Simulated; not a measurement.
# The valence band of Ce as photoemission sees it, part 5 of 5

What would valence photoemission of Ce look like, and what sets its shape?

DFT, PBE, plane-wave PAW, default files, scalar-relativistic (the session's first sound run).

So far. Step 2 (Self-consistent run, DOS and bands): At this lattice the functional leaves a pressure of -4.9 GPa, which narrows the bands against the functional's own equilibrium. At the Fermi level the DOS is 4.53 states/eV a cell, and on the broadened curves Ce 4f holds 66 % of the total there. Step 5 (With RPBE): Of the bands kept, 3 cross the Fermi level on this path, both spins counted.

In doubt: a part-filled 4f shell, where there is one, can sit in one of many states, so energies may not be the lowest and differences between runs may mislead; derivatives with an open 4f shell can jump between states, which bears on forces and vibrations.

**9. Other settings: scf.algorithm = "density_mixing" and hamiltonian.hubbard**

This step: DFT, PBE, plane-wave PAW, default files, scalar-relativistic; changed: scf.algorithm = "density_mixing", hamiltonian.hubbard = {"sites": [{"species": "Ce", "l": "f", "u_eff": 4.0}], "double_counting": "fll"}.

Some settings are changed to see whether the read-outs move.

input.yaml reads:

```yaml
crystal:
  lattice:
    - [0.0, 2.5806, 2.5806]
    - [2.5806, 0.0, 2.5806]
    - [2.5806, 2.5806, 0.0]
  atoms:
    - { symbol: Ce, position: [0.0, 0.0, 0.0], spin: 1.0 }
magnetization:
  spin_polarized: true
kpoints:
  mp_grid: { grid: [14, 14, 14] }
scf:
  occupations: { method: fermi_dirac, width: 0.05 }
  n_extra_bands: 8
  algorithm: density_mixing
hamiltonian:
  xc: pbe
  pseudopotentials: { kind: paw }
  hubbard: { sites: [{ species: Ce, l: f, u_eff: 4.0 }], double_counting: fll }
output:
  forces: true
  stress: true
  dos:
    projected: true
    de: 0.05
    e_range: [-28, 12]
    nscf_kmesh: { grid: [24, 24, 24] }
```

Started as:

```
> dft run input.yaml --threads 2 --pin off --max-ram 4096MiB --backend cpu --events-out ev --progress --plain --runs-dir out
```

Numbers of over 12 decimals in the logs are rounded to 6 here.

What it wrote:

```text
[...]
Crystal: 1 atoms, lattice volume = 34.371 Å³
Basis set: ecut = 420 eV, 645 PW (Γ), exchange–correlation on 50×50×50 points (8 copies of the dense FFT grid, shifted against one another)
Bands: 18, of which v1, the nominal top of the filled ones, is band 6 counted from 1 (5 counted from 0)
Symmetry: 48 space group operations
[...]
k-points: 104 of 2744
[...]
SCF iter   1: F=—  HF=-6575.986974 eV  |F-HF|=—  |Δ(HF+E_count)|=         —  Δρ=1.01e-1 (↑3.96e-2 ↓1.01e-1)  dr2=2.55e0  dr2_m=4.42e-1  M=1.040 μB ∫|m|=1.040 μB  β_m=0.30  ethr=3.10e-3  ⟨swp⟩=5.5  Hψ=18550  notcnv=0  defer=111
[...]
SCF iter   6: F=—  HF=-6574.847681 eV  |F-HF|=—  |Δ(HF+E_count)|=   2.82e-4  Δρ=2.14e-4 (↑2.14e-4 ↓1.67e-4)  dr2=1.07e-5  dr2_m=9.58e-6  M=1.180 μB ∫|m|=1.180 μB  β_m=0.93  ethr=8.42e-7  ⟨swp⟩=2.2  Hψ=6187  notcnv=0
Bands: 14, of which v1, the nominal top of the filled ones, is band 6 counted from 1 (5 counted from 0)
Symmetry: 16 space group operations
k-points: 244 of 2744
[...]
SCF iter   1: F=—  HF=-6574.855504 eV  |F-HF|=—  |Δ(HF+E_count)|=         —  Δρ=2.27e-2 (↑2.27e-2 ↓1.21e-3)  dr2=3.54e-2  dr2_m=4.35e-2  M=1.217 μB ∫|m|=1.223 μB  ethr=8.33e-6  ⟨swp⟩=8.0  Hψ=44117  notcnv=0  defer=18
[...]
SCF iter   8: F=-6574.863032 eV  HF=-6574.863032 eV  |F-HF|=6.56e-9  |Δ(HF+E_count)|=   1.03e-7  Δρ=2.74e-6 (↑2.58e-6 ↓2.74e-6)  dr2=3.48e-10  dr2_m=2.09e-9  M=1.251 μB ∫|m|=1.266 μB  ethr=3.64e-10  ⟨swp⟩=2.2  Hψ=21803  notcnv=0
SCF 1 converged in 8 iterations: F = -6574.863032 eV  dr2 = 3.48e-10
[...]
SCF converged after 14 iterations (6 of them in the search for the orbital order of the open f shells)
Magnetization: 1.2511 μB (6.6255 up, 5.3745 down)
Absolute magnetization: 1.2552 μB (∫|ρ↑−ρ↓|, with the PAW one-centre terms)
[...]
Per-site moments (μB) at R_I (Å): [(1.139923, 1.505427)]
Free energy (F): -6574.863032 eV
[...]
Internal energy: -6574.849457 eV  (E = F + TS)
E sigma→0 (E₀):  -6574.856245 eV
Entropy (-TS):   -0.013575 eV (-13.575 meV/atom)
Fermi energy:    12.418045 eV
[...]
--- Stress (GPa, compression-positive) ---
        2.256907       0.000000       0.000000
        0.000000       1.334651       0.000000
        0.000000       0.000000       2.256907
  P = ⅓ Tr σ = 1.9495 GPa (19.495 kbar)
--- Band table (eV; the first three rows and the last of 488) ---
  k-point 0 ↑: bands = [... 2 lower, -4.4864, -4.4864, 8.8104, 10.6993, 13.7064, 13.7064, 13.8060, 14.4368, ... 4 higher]
  k-point 1 ↑: bands = [... 2 lower, -4.4962, -4.4960, 8.9726, 10.6797, 13.4875, 13.7859, 13.8255, 14.5150, ... 4 higher]
  k-point 2 ↑: bands = [... 2 lower, -4.5226, -4.5224, 9.4096, 10.6307, 13.1041, 13.9236, 13.9517, 14.4949, ... 4 higher]
  k-point 243 ↓: bands = [... 2 lower, -4.5857, -4.5857, 10.2997, 10.8971, 15.1507, 15.1800, 15.1800, 15.5109, ... 4 higher]
Occupation matrices written to <dir>
```

Elapsed: 34 s, on 2 threads of Arm Neoverse V2, shared host; peak memory 0.89 GiB.

Numbers from this step:

```yaml
free_energy: -6574.8630 eV
energy_at_zero_smearing: -6574.8562 eV
smearing_term_ts: 0.01358 eV
fermi_energy: 12.42 eV
magnetization: 1.251 μB
absolute_magnetization: 1.255 μB
site_moments: 1.140 μB
symmetry_operations: 16
pressure: 1.949 GPa
share_of_occupied_states_in_no_projected_shell: 0.001 of the occupied states in the window
dos_at_the_fermi_level: 1.679 states/eV/cell
```

Simulated valence spectra by photon energy, shown to 13 eV, since a deeper line would dwarf them at some energies; the 100 % can be that line's tail at the edge; this run's widths, added to any smearing of the DOS itself: Gaussian 0.45 eV, Lorentzian 0.05 eV plus 0.05 an eV of depth. Table of intensity by binding energy, zero at the Fermi level; values in % of the maximum within 13 eV:

| binding energy (eV) | 21.2 eV | 100 eV | 1486.7 eV | 5950 eV | 8047.8 eV |
| --- | --- | --- | --- | --- | --- |
| -1 | 0.831 | 0.233 | 0.859 | 1.93 | 2.15 |
| 0 | 49.8 | 3.17 | 28.6 | 45.2 | 42.9 |
| 1 | 99.7 | 5.85 | 58.1 | 98.5 | 97.6 |
| 2 | 30.8 | 98.1 | 98.4 | 60.9 | 56.2 |
| 3 | 1.25 | 2.17 | 3.33 | 6.94 | 8.54 |
| 4 | 0.377 | 0.475 | 1.05 | 2.72 | 3.22 |
| 5 | 0.194 | 0.221 | 0.793 | 2.68 | 3.22 |
| 6 | 0.119 | 0.138 | 0.774 | 3.01 | 3.64 |
| 7 | 0.0811 | 0.103 | 0.845 | 3.54 | 4.29 |
| 8 | 0.0588 | 0.0887 | 0.983 | 4.28 | 5.21 |
| 9 | 0.0446 | 0.0858 | 1.20 | 5.34 | 6.51 |
| 10 | 0.0350 | 0.0921 | 1.52 | 6.89 | 8.40 |
| 11 | 0.0282 | 0.109 | 2.03 | 9.24 | 11.3 |
| 12 | - | 0.141 | 2.85 | 13.1 | 16.0 |

Spectra as before, but with a recipe of its own (widths, and in some runs the light), which changes peak heights and what is resolved: Gaussian 0.45 eV, Lorentzian 0.05 eV plus 0.05 times the binding energy, unpolarised light, analyser at 54.7°, Fermi edge at 77 K; some photon energies differ too.

The two runs compared:

| quantity | this run | base run | difference |
| --- | --- | --- | --- |
| DOS at the Fermi level (states/eV/cell) | 1.6792 | 4.5272 | -2.85 |

**10. Summary of results**

```
least gap on the mesh and the path                           : under 0.05 eV or none
strongest listed peak within 13 eV of the zero, at 1486.7 eV : 0.2 eV binding, mostly Ce 4f
strongest listed peak within 13 eV of the zero, at 21.2 eV   : 0.9 eV binding, mostly Ce 5d
Ce 4f centre of the filled part                              : -0.38 eV (1.1 states an atom)
PBE (12 s on 2 threads)                                      : no clear gap, highest Al Kα peak within 13 eV at 0.2 eV (Ce 4f)
spin–orbit (3.1 min on 2 threads)                            : no clear gap, highest Al Kα peak within 13 eV at 0.2 eV (Ce 4f)
+U (37 s on 2 threads)                                       : no clear gap, highest Al Kα peak within 13 eV at 2.5 eV (Ce 4f)
RPBE (11 s on 2 threads)                                     : no clear gap, highest Al Kα peak within 13 eV at 0.2 eV (Ce 4f)
LDA (12 s on 2 threads)                                      : no clear gap, highest Al Kα peak within 13 eV at 0.2 eV (Ce 4f)
another hubbard u (59 s on 2 threads)                        : no clear gap, highest Al Kα peak within 13 eV at 0.9 eV (Ce 4f)
other settings #2 (34 s on 2 threads)                        : no clear gap, highest Al Kα peak within 13 eV at 2.0 eV (Ce 4f)
```

Ce is without a gap at the base level, and its valence spectrum changes with photon energy as the shells' cross sections do. At 21.2 eV the valence spectrum has its highest listed peak within 10.8 eV at 0.9 eV (Ce 5d). At 1486.7 eV the valence spectrum has its highest listed peak within 13 eV at 0.2 eV (Ce 4f), and the deeper Ce 5p line at 17.2 eV is higher still (without the spin–orbit splitting that a measurement shows). The shell named is the one with most of the intensity, cross sections included, not always the one with most states there. At 21.2 eV the area is led by Ce 5d (96 %), at 8047.8 eV by Ce 5p (95 %), a shell that the model's window at 21.2 eV leaves out. Kohn–Sham levels aren't quasiparticle energies, so peak positions are approximate. Each run has its own recipe for the spectra (widths, photon energies, in some runs the light), so peak heights and places can differ between runs for that reason too. The state is magnetic, reached from one typed start; no other magnetic start was tried. Band theory can't give the multiplets or the screened and unscreened peaks that open f shells show in photoemission, so the f part is a rough guide.

[Logs are printed without paths, hosts, clocks, repeated set-up lines and the standing remarks that a program may print on its own settings, such as how far it seeks lower states.]

[Hosts, paths, dates, database ids (printed as entryN), source tags and the programs' standing remarks are cut or masked in the printed files.]

[Maps of the electrostatic potential energy from the program leave out the sawtooth potential of an applied field or a dipole correction, so their vacuum need not be flat; work functions include it.]

[Peak lists hold at most the 14 tallest peaks of each spectrum; further lines can be left out.]
